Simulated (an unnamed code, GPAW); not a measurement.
# Polarisability and absorbance of two-dimensional VSe2 (model structure), part 2 of 2

Aim: how much light one layer of VSe2 (model structure) absorbs, and at which energies. The cell was made here by substitution or stacking, whether or not such a phase is known. The cell is first relaxed with the unnamed code.

GPAW 26.7.0; DFT, LDA, plane-wave PAW (GPAW data sets), scalar-relativistic, RPA, optical limit.

So far: Starting point; Relaxation.

## (3) Ground state

First the ground state: is it a metal or has it a gap?

This step: DFT, LDA, plane-wave PAW (GPAW data sets), scalar-relativistic, ground state (GPAW 26.7.0).

The cell differs from the one that the last finished run ended in (c 30.164 → 18.962 Å).

File gs.py:

```python
from ase import Atoms
from ase.dft.bandgap import bandgap
from gpaw import GPAW, PW, FermiDirac

atoms = Atoms(['Se', 'Se', 'V'],
              cell=[[3.232258346521, 0.000000000029, 0.000000000000],
                    [-1.616129173286, 2.799217839667, 0.000000000000],
                    [0.000000000000, 0.000000000000, 18.961664740000]],
              scaled_positions=[[0.333333333333, 0.666666666667, 0.583309519100],
                                [0.333333333333, 0.666666666667, 0.416690480900],
                                [0.000000000000, 1.000000000000, 0.500000000000]],
              pbc=[True, True, False])
atoms.set_initial_magnetic_moments([0.0, 0.0, 2.0])
atoms.calc = GPAW(mode=PW(500), xc='LDA', kpts={'size': (8, 8, 1), 'gamma': True},
                  occupations=FermiDirac(0.05), maxiter=150, txt='gs.txt')
print('energy (eV)', atoms.get_potential_energy())
print('Fermi level (eV)', atoms.calc.get_fermi_level())
print('valence electrons', atoms.calc.get_number_of_electrons())
print('gap (eV)', bandgap(atoms.calc, output=None)[0])
print('direct gap (eV)', bandgap(atoms.calc, direct=True, output=None)[0])
print('moments', atoms.get_magnetic_moments().round(3).tolist())
atoms.calc.write('gs.gpw')
```

On the command line:

```sh
> OMP_NUM_THREADS=1 python gs.py
```

Numbers of over 12 decimals in the logs are rounded to 6 here.

The program printed:

```text
__  _  _
 | _ |_)|_||  |
 |__||  | ||/\| - 26.7.0

Versions:
  Python: 3.12.14
  ASE:    3.29.0
  Numpy:  2.5.5
  Scipy:  1.18.1
  Libxc:  7.0.0

Input parameters:
  mode=PW(ecut=500.0),
  kpts=MonkhorstPack(size=(8, 8, 1), gamma=True),
  maxiter=150,
  occupations=Occupations(name='fermi-dirac', width=0.05, fixmagmom=False),
  xc=XC(name='LDA')

Diagonalizing LCAO Hamiltonian
Converting LCAO to pw mode

           Se

        V

           Se

Atoms  # Å, Bohr magnetons
|   | symbol |         x |        y |         z |    initial magnetic moments |
| 0 |     Se | -0.000000 | 1.866145 | 11.060520 | ( 0.0000,  0.0000,  0.0000) |
| 1 |     Se | -0.000000 | 1.866145 |  7.901145 | ( 0.0000,  0.0000,  0.0000) |
| 2 |      V | -1.616129 | 2.799218 |  9.480832 | ( 0.0000,  0.0000,  2.0000) |

Unit cell  # Å
| periodic |         x |        y |         z |   lengths |     angles |
|      yes |  3.232258 | 0.000000 |  0.000000 |  3.232258 |  90.000000 |
|      yes | -1.616129 | 2.799218 |  0.000000 |  3.232258 |  90.000000 |
|       no |  0.000000 | 0.000000 | 18.961665 | 18.961665 | 120.000000 |

Number of symmetries: 12
Symmetry operations  # r_c * U_cc + t_c -> r_c
|    | kind |            matrix            |
|  0 |  σ   |  1, 1, 0,  0,-1, 0,  0, 0, 1 |
|  1 |  C2  |  1, 1, 0,  0,-1, 0,  0, 0,-1 |
|  2 |  E   |  1, 0, 0,  0, 1, 0,  0, 0, 1 |
|  3 |  σ   |  1, 0, 0,  0, 1, 0,  0, 0,-1 |
|  4 |  C3  |  0, 1, 0, -1,-1, 0,  0, 0, 1 |
|  5 |  S3  |  0, 1, 0, -1,-1, 0,  0, 0,-1 |
|  6 |  σ   |  0,-1, 0, -1, 0, 0,  0, 0, 1 |
|  7 |  C2  |  0,-1, 0, -1, 0, 0,  0, 0,-1 |
|  8 |  σ   | -1, 0, 0,  1, 1, 0,  0, 0, 1 |
|  9 |  C2  | -1, 0, 0,  1, 1, 0,  0, 0,-1 |
| 10 |  C3  | -1,-1, 0,  1, 0, 0,  0, 0, 1 |
| 11 |  S3  | -1,-1, 0,  1, 0, 0,  0, 0,-1 |

BZ-sampling:
  Number of BZ points: 64
  Number of IBZ points: 10

  Monkhorst-Pack size: [8, 8, 1]
  Monkhorst-Pack shift: [0.0625, 0.0625, 0.0]

K-points  # in reciprocal-cell coordinates
|   |                                coordinates |     weight |
| 0 | (  0.00000000,   0.00000000,   0.00000000) | 0.01562500 |
| 1 | (  0.12500000,   0.00000000,   0.00000000) | 0.09375000 |
| 2 | (  0.25000000,  -0.12500000,   0.00000000) | 0.09375000 |
| 3 | (  0.25000000,   0.00000000,   0.00000000) | 0.09375000 |
| 4 | (  0.37500000,  -0.12500000,   0.00000000) | 0.18750000 |
| 5 | (  0.37500000,   0.00000000,   0.00000000) | 0.09375000 |
| 6 | (  0.37500000,   0.37500000,   0.00000000) | 0.09375000 |
| 7 | (  0.50000000,   0.25000000,   0.00000000) | 0.09375000 |
| 8 | (  0.50000000,   0.37500000,   0.00000000) | 0.18750000 |
| 9 | (  0.50000000,   0.50000000,   0.00000000) | 0.04687500 |

Plane wave coefficients: 4380
Cutoff: 500.0 eV

Spin-components: 2 (collinear spins)
Bands:           21
Projectors:      16
Spin-degeneracy: 1
Datatype:        complex128

Parallelization:
  kpt:    1
  domain: 1
  band:   1

Density:
  Valence electrons: 25.0
  Components: 2
  Grid points: [18 18 98]
  Charge: 0.0  # |e|

Potential:
  Grid points: [18 18 98]

species:
  Se:
    name:    Selenium
    id:
    Z:       34.0
    valence: 6
    core:    28
    charge:  0.0  # [|e|]
    compensation charges:
      type: gauss
      rc: 0.27  # [Å]
      lmax: 2
    cutoffs:
      filter: 1.77  # [Å]
      core: 2.67  # [Å]
    projectors
    | kind |    occ | energy [eV] | rcut [Å] |
    |   4s |  2.000 |     -17.472 |    0.847 |
    |   4p |  4.000 |      -6.656 |    1.005 |
    |    s |        |       9.739 |    0.847 |
    |    p |        |      20.555 |    1.005 |
    |    d |        |       0.000 |    0.847 |

    Using partial waves for Se as LCAO basis

  V:
    name:    Vanadium
    id:
    Z:       23.0
    valence: 13
    core:    10
    charge:  0.0  # [|e|]
    compensation charges:
      type: gauss
      rc: 0.37  # [Å]
      lmax: 2
    cutoffs:
      filter: 2.14  # [Å]
      core: 0.96  # [Å]
    projectors
    | kind |    occ | energy [eV] | rcut [Å] |
    |   3s |  2.000 |     -69.819 |    1.254 |
    |   4s |  2.000 |      -4.846 |    1.254 |
    |   3p |  6.000 |     -43.961 |    1.281 |
    |   4p |  0.000 |      -1.526 |    1.281 |
    |   3d |  3.000 |      -5.381 |    1.169 |
    |    d |        |      21.830 |    1.169 |

    Using partial waves for V as LCAO basis

Reference energy: -157801.949116  # eV

eigensolver:
  PPCG
  Converge bands: occupied
  niter=2

density mixing:
  MSR1-Mixer
  Pratt-step length: 0.05
  Maximum mixing coefficient: 0.75
  Old densities: 10
  SVD Regularization: 0.005
  Good broyden scale: 1.0
  Trust region scale: 1.0
  Backstep threshold: 4.0
  History deletion threshold: 6.0
  Fourier metric: weight=20.0, sigma=0.015

occupation numbers:
  Fermi-Dirac:
    width: 0.0500  # eV

poisson solver:
  ecut: 4000.0  # eV

xc functional:
  name: None

convergence criteria:
- Maximum [total energy] change in last 3 cyles: 0.0005 eV / valence electron
- Maximum integral of absolute [dens]ity change: 0.0001 electrons / valence electron
- Maximum integral of absolute [eigenst]ate change: 4e-08 eV^2 / valence electron
maximum number of iterations: 150

SCF iterations
|iter     |      energy | eigst |  dens |  magmom |
|iter:   1||  -20.150781 | +0.25 |       |  +2.0018|
|iter:   2||  -20.061272 | -0.96 | -0.99 |  +1.9508|
|iter:   3||  -20.951013 | -0.91 | -1.02 |  +1.2943|
|iter:   4||  -20.478385 | -0.97 | -0.92 |  +1.3323|
|iter:   5||  -19.870990 | -1.42 | -1.04 |  +1.1290|
|iter:   6||  -19.880401 | -2.32 | -1.63 |  +0.8109|
|iter:   7||  -19.884313 | -3.32 | -2.06 |  +0.6922|
|iter:   8||  -19.884371c| -4.12 | -2.44 |  +0.6831|
|iter:   9||  -19.884207c| -4.96 | -2.88 |  +0.6790|
|iter:  10||  -19.884133c| -5.58 | -3.54 |  +0.6757|
|iter:  11||  -19.884098c| -6.15 | -4.09c|  +0.6735|
|iter:  12||  -19.884097c| -6.69 | -4.54c|  +0.6732|
|iter:  13||  -19.884095c| -7.14 | -5.05c|  +0.6731|
|iter:  14||  -19.884096c| -7.55c| -5.53c|  +0.6731|

Converged in 14 steps
Energy contributions relative to reference atoms: (reference = -157801.949116)

Energy contributions:
  Kinetic:          20.331530
  Coulomb:         -19.823723
  Zero:              0.069774
  External:          0.000000
  Xc:              -20.454484
  Entropy:          -0.014384
  Spinorbit:         0.000000
  ----------------------------
  Free energy:     -19.891288
  Extrapolated:    -19.884096

dipole moment: (-8.321568, -4.256520, 0.000143)  # |e|*Ang

Total magnetic moment: (0.000000, 0.000000, 0.673124)

Local magnetic moments
|        x |        y |         z |
| 0.000000 | 0.000000 | -0.011569 |  # Se   0
| 0.000000 | 0.000000 | -0.011569 |  # Se   1
| 0.000000 | 0.000000 |  0.584392 |  # V    2

Fermi level: -1.502
Eigenvalues  # (at kpt = [0.000, 0.000, 0.000])
| band index |      eig [eV] | occ [0-1] |      eig [eV] | occ [0-1] |
|          0 |       -65.289 |     1.000 |       -64.715 |     1.000 |
|        ... |               |           |               |           |
|          4 |       -15.946 |     1.000 |       -15.914 |     1.000 |
|          5 |       -14.866 |     1.000 |       -14.856 |     1.000 |
|          6 |        -6.789 |     1.000 |        -6.662 |     1.000 |
|          7 |        -3.173 |     1.000 |        -3.151 |     1.000 |
|          8 |        -3.083 |     1.000 |        -2.749 |     1.000 |
|          9 |        -3.083 |     1.000 |        -2.749 |     1.000 |
|         10 |        -2.130 |     1.000 |        -1.876 |     0.999 |
|         11 |        -2.130 |     1.000 |        -1.876 |     0.999 |
|         12 |        -1.435 |     0.207 |        -0.952 |     0.000 |
|         13 |         1.530 |     0.000 |         1.653 |     0.000 |
|         14 |         1.530 |     0.000 |         1.653 |     0.000 |
|         15 |         1.681 |     0.000 |         1.880 |     0.000 |
|         16 |         1.681 |     0.000 |         1.881 |     0.000 |
|         17 |         3.388 |     0.000 |         3.437 |     0.000 |
|         18 |         3.883 |     0.000 |         3.889 |     0.000 |
|         19 |         4.403 |     0.000 |         4.430 |     0.000 |
|         20 |         5.501 |     0.000 |         5.608 |     0.000 |

No gap
No difference between direct/indirect transitions
vacuum-level: 4.185  # V

--- standard output ---
energy (eV) -19.884096
Fermi level (eV) -1.502210
valence electrons 25.0
gap (eV) 0.0
direct gap (eV) 0.0
moments [-0.012, -0.012, 0.584]
```

This step gave:

```
energy       : -19.88 eV
Fermi energy : -1.502 eV
electrons    : 25
site moments : -0.012, -0.012, 0.584 μB
```

There are states at the Fermi level within the smearing, so the occupations stay smeared and the carriers get a Drude term.

## (4) Bands for the response

The response needs many more empty bands than the density does.

This step: DFT, LDA, plane-wave PAW (GPAW data sets), scalar-relativistic, bands at fixed density (GPAW 26.7.0).

File nscf.py:

```python
from ase.dft.bandgap import bandgap
from gpaw import GPAW, FermiDirac

calc = GPAW('gs.gpw').fixed_density(kpts={'size': (30, 30, 1), 'gamma': True}, nbands=52, convergence={'bands': 46},
                                    occupations=FermiDirac(0.05), txt='nscf.txt')
print('gap (eV)', bandgap(calc, output=None)[0])
print('direct gap (eV)', bandgap(calc, direct=True, output=None)[0])
print('top band over the Fermi level (eV)', min(calc.get_eigenvalues(kpt=k)[45] for k in range(len(calc.get_ibz_k_points()))) - calc.get_fermi_level())
calc.write('full.gpw', mode='all')
```

On the command line:

```sh
> OMP_NUM_THREADS=1 python nscf.py
```

The program printed:

```text
Diagonalizing LCAO Hamiltonian
Converting LCAO to pw mode
convergence criteria:
- Maximum integral of absolute [eigenst]ate change: 4e-08 eV^2 / valence electron
maximum number of iterations: 150

SCF iterations
|iter     |      energy | eigst |  dens |  magmom |
|iter:   1||             | +3.48 |       |  +0.6731|
|iter:   2||             | +2.19 |       |  +0.6731|
|iter:   3||             | +1.40 |       |  +0.6731|
|iter:   4||             | +0.44 |       |  +0.6731|
|iter:   5||             | -0.43 |       |  +0.6731|
|iter:   6||             | -1.31 |       |  +0.6731|
|iter:   7||             | -2.07 |       |  +0.6731|
|iter:   8||             | -2.85 |       |  +0.6731|
|iter:   9||             | -3.55 |       |  +0.6731|
|iter:  10||             | -4.28 |       |  +0.6731|
|iter:  11||             | -4.91 |       |  +0.6731|
|iter:  12||             | -5.58 |       |  +0.6731|
|iter:  13||             | -6.16 |       |  +0.6731|
|iter:  14||             | -6.74 |       |  +0.6731|
|iter:  15||             | -7.21 |       |  +0.6731|
|iter:  16||             | -7.62c|       |  +0.6731|
SCF steps: 16
  __  _  _
 | _ |_)|_||  |
 |__||  | ||/\| - 26.7.0

Versions:
  Python: 3.12.14
  ASE:    3.29.0
  Numpy:  2.5.5
  Scipy:  1.18.1
  Libxc:  7.0.0

Input parameters:
  mode=PW(ecut=500.0),
  convergence={'bands': 46},
  gpts=array([18, 18, 98]),
  kpts=MonkhorstPack(size=(30, 30, 1), gamma=True),
  maxiter=150,
  nbands=52,
  occupations=Occupations(name='fermi-dirac', width=0.05, fixmagmom=False),
  parallel={},
  xc=XC(name='LDA')

--- standard output ---
gap (eV) 0.0
direct gap (eV) 0.0
top band over the Fermi level (eV) 18.360386
```

## (5) Dielectric function, RPA

Local fields let the induced charge screen the field inside the cell, which as a rule lowers ε, most along directions where the density is uneven.

This step: DFT, LDA, plane-wave PAW (GPAW data sets), scalar-relativistic, RPA, optical limit (GPAW 26.7.0).

File df.py:

```python
from gpaw.response.df import DielectricFunction

df = DielectricFunction('full.gpw', frequencies={'type': 'nonlinear', 'domega0': 0.03, 'omega2': 8},
                        ecut=80,
                        eta=0.15,
                        nbands=46,
                        truncation='2D',
                        rate=0.1,
                        txt='df.txt')
for direction in ['x', 'z']:
    df.get_polarizability(xc='RPA', direction=direction, filename=f'df_{direction}.csv')
```

On the command line:

```sh
> OMP_NUM_THREADS=1 python df.py
```

The program printed:

```text
Using integrator: PointIntegrator
NonLinearFrequencyDescriptor(from 0.000 to 87.150 eV, 528 points)
Nonperiodic BCs:  [False False  True]
Using integrator: PointIntegrator
NonLinearFrequencyDescriptor(from 0.000 to 87.150 eV, 528 points)
Nonperiodic BCs:  [False False  True]
Using integrator: PointIntegrator

Calculating chi0 body with:
    Ground state adapter containing:
    Number of spins: 2
    Number of kpoints: 900
    Number of irreducible kpoints: 91
    Number of completely occupied states: 10
    Number of partially occupied states: 13

    Linear response parametrization:
    q_c: [0.0, 0.0, 0.0]
    Number of frequency points: 528
    Planewave cutoff: 80.0
    Number of bands: 46
    Number of planewaves: 297
    Broadening (eta): 0.15

Integrating chi0 body.

Symmetries of q_c:
    Direct symmetries (Uq -> q): 12
    Indirect symmetries (TUq -> q): 12
In total 24 allowed symmetries.

91 groups of equivalent kpoints. 89.888889% reduction.

Integral kind: spectral function

Calculating chi0 optical extensions with:
    Ground state adapter containing:
    Number of spins: 2
    Number of kpoints: 900
    Number of irreducible kpoints: 91
    Number of completely occupied states: 10
    Number of partially occupied states: 13

    Linear response parametrization:
    Number of frequency points: 528
    Planewave cutoff: 80.0
    Number of bands: 46
    Number of planewaves: 297
    Broadening (eta): 0.15
Integrating chi0 head and wings.

Symmetries of q_c:
    Direct symmetries (Uq -> q): 12
    Indirect symmetries (TUq -> q): 12
In total 24 allowed symmetries.

91 groups of equivalent kpoints. 89.888889% reduction.

Integral kind: spectral function wings

Calculating drude chi0 with:
    Number of frequency points:528
    Plasma frequency decay rate: 0.1 eV

    Ground state adapter containing:
    Number of spins: 2
    Number of kpoints: 900
    Number of irreducible kpoints: 91
    Number of completely occupied states: 10
    Number of partially occupied states: 13

Symmetries of q_c:
    Direct symmetries (Uq -> q): 12
    Indirect symmetries (TUq -> q): 12
In total 24 allowed symmetries.

91 groups of equivalent kpoints. 89.888889% reduction.

Integral kind: intraband
Plasma frequency:
[[1.27+0.j 0.  +0.j 0.  +0.j]
 [0.  +0.j 1.27+0.j 0.  +0.j]
 [0.  +0.j 0.  +0.j 0.  -0.j]]
```

Numbers from this step:

- strongest absorbance peak: 3.358 eV
- peak absorbance: 16.17 %

Some rows of df_x.csv (energy; Re and Im without local fields; Re and Im with them):

```text
0.000000, 251.822156, 0.000000, 251.433228, 0.000000
0.460735, -1.606446, 5.390945, -2.007226, 5.381045
0.943989, 6.064927, 2.507258, 5.621157, 2.463598
1.451455, 7.276551, 3.985045, 6.804898, 3.747336
1.984998, 5.842985, 6.408957, 6.086833, 6.540663
2.546682, 6.238246, 5.065792, 5.187278, 5.249281
3.138794, 4.308456, 9.781450, 3.391932, 8.957592
3.763875, -1.505641, 8.212427, -1.131114, 7.080162
4.424758, -0.878890, 5.308316, -0.639249, 4.750815
5.124608, -1.474265, 4.782289, -0.903211, 4.574682
5.866977, -2.668434, 1.893832, -2.689889, 2.119746
6.655862, -1.068683, 1.074390, -1.204620, 1.122149
7.495775, 0.099876, 0.810989, -0.146845, 0.783281
8.391833, 0.755641, 1.527578, 0.320055, 1.328418
9.349861, 0.119458, 3.465534, 0.299935, 2.870211
10.376517, -1.239067, 2.381638, -1.064894, 2.093069
11.479449, -1.346781, 1.436781, -1.197887, 1.253342
12.667487, -1.304372, 1.266074, -1.014842, 1.122535
13.950874, -1.079318, 0.867612, -0.860519, 0.764789
15.341572, -0.988483, 0.616374, -0.763413, 0.565058
16.853625, -0.933367, 0.413782, -0.517560, 0.498200
```

The absorbance of the free sheet, E ∥ x has structure finer than the step of the table below, so its rows give means over 0.5 eV, whole bins alone (the curve runs from 0.305 to 18.3 eV). Peaks (eV: height): 3.34: 16.2, 5.32: 14.1, 9.48: 14.9, 12.42: 9.16.

Table of absorbance of the free sheet, E ∥ x by photon energy; means over each step:

| photon energy (eV) | absorbance of the free sheet, E ∥ x (%) |
| --- | --- |
| 1.0 | 1.67 |
| 1.5 | 3.66 |
| 2.0 | 7.18 |
| 2.5 | 8.02 |
| 3.0 | 13.6 |
| 3.5 | 15.6 |
| 4.0 | 12.6 |
| 4.5 | 11.8 |
| 5.0 | 12.4 |
| 5.5 | 12.3 |
| 6.0 | 6.48 |
| 6.5 | 4.83 |
| 7.0 | 3.95 |
| 7.5 | 3.76 |
| 8.0 | 6.00 |
| 8.5 | 7.10 |
| 9.0 | 10.9 |
| 9.5 | 14.4 |
| 10.0 | 12.6 |
| 10.5 | 11.4 |
| 11.0 | 10.6 |
| 11.5 | 8.07 |
| 12.0 | 7.31 |
| 12.5 | 8.73 |
| 13.0 | 7.38 |
| 13.5 | 6.58 |
| 14.0 | 6.34 |
| 14.5 | 6.02 |
| 15.0 | 5.50 |
| 15.5 | 5.01 |
| 16.0 | 4.58 |
| 16.5 | 4.21 |
| 17.0 | 5.25 |
| 17.5 | 5.53 |
| 18.0 | 5.16 |

The Im polarisability per area has structure finer than the step of the table below, so its rows give means over 1 eV, whole bins alone (the curve runs from 0.305 to 18.3 eV). Peaks (eV: height): E ∥ x 2.0: 6.59, 3.3: 9.19, 9.4: 2.93; E ∥ z 9.6: 0.138, 13.1: 0.231.

Table of Im polarisability per area by photon energy; means over each step:

| photon energy (eV) | E ∥ x (Å) | E ∥ z (Å) |
| --- | --- | --- |
| 1 | 3.03 | 0.00870 |
| 2 | 5.45 | 0.00453 |
| 3 | 7.77 | 0.0117 |
| 4 | 6.00 | 0.0124 |
| 5 | 4.58 | 0.00977 |
| 6 | 2.10 | 0.0291 |
| 7 | 0.946 | 0.0633 |
| 8 | 1.17 | 0.101 |
| 9 | 2.16 | 0.106 |
| 10 | 2.34 | 0.104 |
| 11 | 1.63 | 0.131 |
| 12 | 1.10 | 0.141 |
| 13 | 0.985 | 0.199 |
| 14 | 0.763 | 0.185 |
| 15 | 0.612 | 0.218 |
| 16 | 0.467 | 0.246 |
| 17 | 0.497 | 0.285 |

Table of Re polarisability per area by photon energy:

| photon energy (eV) | E ∥ x (Å) | E ∥ z (Å) |
| --- | --- | --- |
| 0.5 | -0.662 | 0.409 |
| 1.0 | 5.90 | 0.400 |
| 1.5 | 6.88 | 0.399 |
| 2.0 | 5.94 | 0.406 |
| 2.5 | 5.00 | 0.409 |
| 3.0 | 4.56 | 0.412 |
| 3.5 | 0.197 | 0.413 |
| 4.0 | -1.32 | 0.414 |
| 4.5 | -0.728 | 0.422 |
| 5.0 | -0.838 | 0.434 |
| 5.5 | -2.76 | 0.453 |
| 6.0 | -2.32 | 0.463 |
| 6.5 | -1.39 | 0.476 |
| 7.0 | -0.835 | 0.480 |
| 7.5 | -0.140 | 0.489 |
| 8.0 | 0.343 | 0.467 |
| 8.5 | 0.491 | 0.460 |
| 9.0 | 0.631 | 0.472 |
| 9.5 | -0.216 | 0.472 |
| 10.0 | -0.841 | 0.442 |
| 10.5 | -1.09 | 0.492 |
| 11.0 | -1.19 | 0.516 |
| 11.5 | -1.20 | 0.489 |
| 12.0 | -0.768 | 0.488 |
| 12.5 | -0.925 | 0.536 |
| 13.0 | -1.01 | 0.536 |
| 13.5 | -0.898 | 0.477 |
| 14.0 | -0.853 | 0.531 |
| 14.5 | -0.845 | 0.538 |
| 15.0 | -0.797 | 0.535 |
| 15.5 | -0.756 | 0.560 |
| 16.0 | -0.704 | 0.580 |
| 16.5 | -0.572 | 0.593 |
| 17.0 | -0.529 | 0.638 |
| 17.5 | -0.585 | 0.676 |
| 18.0 | -0.645 | 0.689 |

## (6) Results

```
strongest absorbance peak : 3.36 eV
peak absorbance           : 16.2 %
```

**Reading.** At this level (LDA, RPA) the VSe2 sheet is metallic or nearly so and absorbs 7.7 % of green light at normal incidence. In the base run the highest peak of the absorbance, the carriers’ rise at the lowest energies apart, is 16.2 % of normally incident light, at 3.36 eV (E ∥ x, up to 18 eV). The carriers' damping of 0.1 eV is typed, not computed; it shapes the response at the lowest energies. The magnetic state comes from one start and need not be the lowest. The sum runs over mesh points, so small or evenly spaced maxima can still be ripples of the mesh. The curves end at 18 eV, about where the summed bands run out. GPAW gives the polarisability directly, with the Coulomb interaction cut off across the sheet. In this version of GPAW the matrix elements of the optical limit are incomplete, which can lower ε − 1 by up to a tenth where first-row anions or d states rule, and shift it by more in d metals. GPAW's carrier term has the form −ωp²/(ω + i·rate)², which damps like twice the rate and fails at low energy, so the curves leave the lowest energies out. Besides steps told in other documents, this task had 1 step that ran out of time; those not told in a step above aren't shown.

[Machine, clock and banner lines and Python warnings are left out of the logs.]

[Logs are printed without paths, hosts, clocks, repeated set-up lines and the standing remarks that a program may print on its own settings, such as how far it seeks lower states.]

[Hosts, paths, dates, database ids (printed as entryN), source tags and the programs' standing remarks are cut or masked in the printed files.]
